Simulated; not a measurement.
# Lattice dynamics of ZrCu (Pm-3m), part 2 of 2

Wanted: vibrations and spectra of ZrCu (Pm-3m); the cell is already relaxed. After the zone centre comes a 4×4×4 q mesh on a 16×16×16 k mesh.

DFT PBEsol, scalar-relativistic, plane waves, PAW; PAW set soft_1.

So far. Step 2 (Modes at Γ): Before it was imposed, the acoustic sum rule was missed by 9.7e-5 eV/Å². Small misses are needed for a sound result but don't prove that mesh and cutoff are converged. The lowest optical mode is real, 159 cm⁻¹.

### 3. Phonons on a q mesh (continued)

Interpolated from a 4×4×4 q mesh. The phonon branches at the labelled points (cm⁻¹):

```csv
point,branch 1,branch 2,branch 3,branch 4,branch 5,branch 6
Γ,0,0,0,159,159,159
halfway,60,60,92,152,152,157
X,93,119,119,124,124,197
halfway,-52,84,106,122,176,203
M,-60,-60,99,114,198,198
halfway,-23,75,107,140,155,177
Γ,0,0,0,159,159,159
halfway,66,70,70,170,170,170
R,102,102,102,203,203,203
halfway,-51,88,117,154,173,201
X,93,119,119,124,124,197
jump to R,102,102,102,203,203,203
halfway,57,57,118,142,202,202
M,-60,-60,99,114,198,198
```

The phonon branches as a text plot (rows in cm⁻¹):

```
    197 |      ***********                  *********************
    186 |           **    ***            ****    **
    175 |     *            ***           **       ***      *
    164 |*   *     *          ***********          * **     *
    153 |*****    *          * *** *   *            *  *
    142 |     *              ***    *                *       *
    131 |      * *         ** *                       * *
    120 |       ******* ***   *      **             ******  ****
    109 |      *  **   *     *                   ***  **   *  ***
     98 |    ****  ********    *       *   *******   *   **     *
     87 |   * *            **       *    **      ****      *
     76 |    *   *           *              *               *
     65 |   *       *         * *       *  *      *     *
     54 |  *              *            * **                  *
     43 | *                    *   *
     32 |  *         *          **   **
     21 |**       *              *  *              *   *
     10 |*                         *
     -1 |                         *
    -12 |                       **
    -23 |                *   ***                              *
    -34 |          *  *    **
    -45 |                **                                    *
    -56 |           *****                           ***         *
         Γ      X      M          Γ            R        X|R     M
```

Tetrahedra on a 20×20×20 mesh, mean over bins of 5 cm-1. Interpolated from a 4×4×4 q mesh. The phonon density of states by wavenumber; read off at these points:

```csv
wavenumber (cm⁻¹),phonon density of states (1/cm⁻¹/cell)
-62,3.4e-4
-52,0.0146
-48,0.0133
-38,0.0100
-22,0.00663
-12,0.00678
2,0.00718
12,0.00801
28,0.0103
38,0.0110
52,0.0134
62,0.0169
78,0.0229
88,0.0220
102,0.0423
112,0.0523
128,0.0212
138,0.0338
142,0.0362
152,0.0345
158,0.0369
162,0.0318
178,0.0323
188,0.0377
198,0.0729
202,0.0404
```

The partial phonon density of states has structure finer than the step of the table below, so its rows give means over 10 cm⁻¹, whole bins alone (the curve runs from -70.1 to 218 cm⁻¹). Peaks (cm⁻¹: height): Cu -57.4: 0.0115, 38.7: 0.0126, 89.5: 0.0235, 116.8: 0.0473; Zr 102.2: 0.0211, 180.3: 0.0328, 189.3: 0.0385, 196.6: 0.0630.

Phonopy on the run's constants, 17x17x17 mesh, Gaussian sigma 2.1 cm-1. Interpolated from a 4×4×4 q mesh. Partial phonon density of states against wavenumber; means over each step; values in 1/cm⁻¹/cell:

```csv
wavenumber (cm⁻¹),Cu,Zr
-60,0.00653,0.00221
-50,0.0103,0.00376
-40,0.00790,0.00268
-30,0.00781,0.00333
-20,0.00487,0.00218
-10,0.00348,0.00208
0,8.8e-4,6.2e-4
10,0.00351,0.00262
20,0.00495,0.00346
30,0.00681,0.00416
40,0.0104,0.00562
50,0.00823,0.00411
60,0.0102,0.00615
70,0.0145,0.00728
80,0.0143,0.00603
90,0.0170,0.00743
100,0.0205,0.0157
110,0.0323,0.0134
120,0.0319,0.00659
130,0.0123,0.0107
140,0.0138,0.0189
150,0.0135,0.0198
160,0.0133,0.0215
170,0.00881,0.0209
180,0.00729,0.0256
190,0.00701,0.0338
200,0.00743,0.0480
210,1.8e-4,0.00142
```

Second derivatives of the energy by pair, one row for each kind of neighbour of each atom listed. Each entry sums the pair over the periodic images of the supercell that the q mesh stands for, and in a polar crystal it holds the long-range dipole part too. Force constants by pair, by row:

```csv
atom,neighbour,distance (Å),third of the trace (eV/Å²),along the pair's line (eV/Å²)
Zr1,itself,0,7.539,–
Zr1,Cu,2.793,-0.4178,-1.715
Zr1,Zr,3.225,-0.724,-2.099
Zr1,Zr,4.561,0.0061,0.0187
Zr1,Cu,5.348,-0.0123,-0.0682
Zr1,Zr,5.586,-0.1214,-0.2589
Zr1,Zr,6.45,0.171,0.3888
Zr1,Cu,7.029,0.0064,0.008
Zr1,Zr,7.211,0.0254,0.0299
Cu2,itself,0,2.749,–
Cu2,Zr,2.793,-0.4178,-1.715
Cu2,Cu,3.225,0.1456,0.4853
Cu2,Cu,4.561,0.0409,0.0326
Cu2,Zr,5.348,-0.0123,-0.0682
Cu2,Cu,5.586,-0.0572,-0.098
Cu2,Cu,6.45,-0.0729,-0.1958
Cu2,Zr,7.029,0.0064,0.008
Cu2,Cu,7.211,0.007,0.0024
```

Symmetry leaves 10 wavevectors to solve. The lowest mode among them, the acoustic zeros apart, lies at q = (0, -0.5, -0.5) and is imaginary, 60.2i cm⁻¹, so the energy falls along it.

### 4. Isotope substitution, element Cu, natural mass 63.546 amu

An isotope changes the mass and not the force constants, so no new electronic calculation is needed; the shifts show which modes move this element.

The same force constants with the mass of Cu changed from 63.546 to 64.928 u (phonopy, no LO-TO term). Both lists are sorted by frequency; levels can cross, so a row need not hold one and the same mode. Modes under 3 cm⁻¹ are left out. Isotope shifts, by row:

```csv
q,rank,natural mass (cm⁻¹),changed mass (cm⁻¹)
0 0 0,4,159.2,158.2
0 0 0,5,159.2,158.2
0 0 0,6,159.2,158.2
0 0 0.25,1,60.52,60.26
0 0 0.25,2,60.52,60.26
0 0 0.25,3,92.4,91.71
0 0 0.25,4,151.7,150.7
0 0 0.25,5,151.7,150.7
0 0 0.25,6,157.3,156.8
0 0 -0.5,1,93.15,92.15
0 0 -0.5,2,118.7,118.7
0 0 -0.5,3,118.7,118.7
0 0 -0.5,4,123.7,122.4
0 0 -0.5,5,123.7,122.4
0 0 -0.5,6,196.9,196.9
0 0.25 0.25,1,-23,-22.85
0 0.25 0.25,2,74.77,74.52
0 0.25 0.25,3,106.7,105.7
0 0.25 0.25,4,140.5,139.5
0 0.25 0.25,5,155,154.8
0 0.25 0.25,6,176.8,176.1
```

A mode of this element alone would shift by -1.07 %. The highest zone-centre frequency without the field goes from 159.2 to 158.2 cm⁻¹ (-0.6 %). The product of the frequency ratios over all optical modes at Γ is 0.981; the product rule, (m/m′)^(3k/2) (M′/M)^(3/2) with k = 1 such atoms and M the mass of the cell, gives 0.981.

### 5. Isotope substitution, element Zr, natural mass 91.222 amu

The same for Zr, from 91.22 to 95.91 u.

A mode of this element alone would shift by -2.47 %. The highest zone-centre frequency without the field goes from 159.2 to 157.6 cm⁻¹ (-1.0 %). The product of the frequency ratios over all optical modes at Γ is 0.970; the product rule, (m/m′)^(3k/2) (M′/M)^(3/2) with k = 1 such atoms and M the mass of the cell, gives 0.970.

### 6. What came out

```
space group (within 0.01 Å)                             : Pm-3m
volume per atom                                         : 16.8 Å³
electronic character                                    : no gap on this mesh
highest optical mode at the zone centre (no LO-TO term) : 159 cm⁻¹
lowest optical zone-centre mode                         : 159 cm⁻¹
lowest mode on the q mesh (acoustic modes at Γ apart)   : -60.2 cm⁻¹
highest frequency on the path or at a solved wavevector : 203 cm⁻¹
imaginary modes on the 4×4×4 q mesh                     : yes
```

Modes are clearly imaginary (beyond 10i cm⁻¹) at 4 of the 10 irreducible wavevectors, most at q = (0, -0.5, -0.5) (60.2i cm⁻¹), so this structure is not a minimum of the energy. The optical modes at Γ form one degenerate level at 159 cm⁻¹. With no gap, or one that is small against the smearing, the frequencies hang on the k mesh and the smearing, most of all near Kohn anomalies. The phonon runs are without spin polarisation, although the cell has an odd electron count. The PAW files were made for PBE and serve the other functionals too. These are harmonic frequencies at zero temperature: anharmonic shifts, linewidths and thermal expansion are left out.

The run (DFPT phonons, PBEsol, ZrCu, 2 atoms, k-mesh 16×16×16, cutoff 420 eV, q-mesh 4×4×4) took 11 min on 4 threads of Arm Neoverse V1, shared host.

[Logs are printed without paths, hosts, clocks, repeated set-up lines and the standing remarks that a program may print on its own settings, such as how far it seeks lower states.]

[Hosts, paths, dates, database ids (printed as entryN), source tags and the programs' standing remarks are cut or masked in the printed files.]
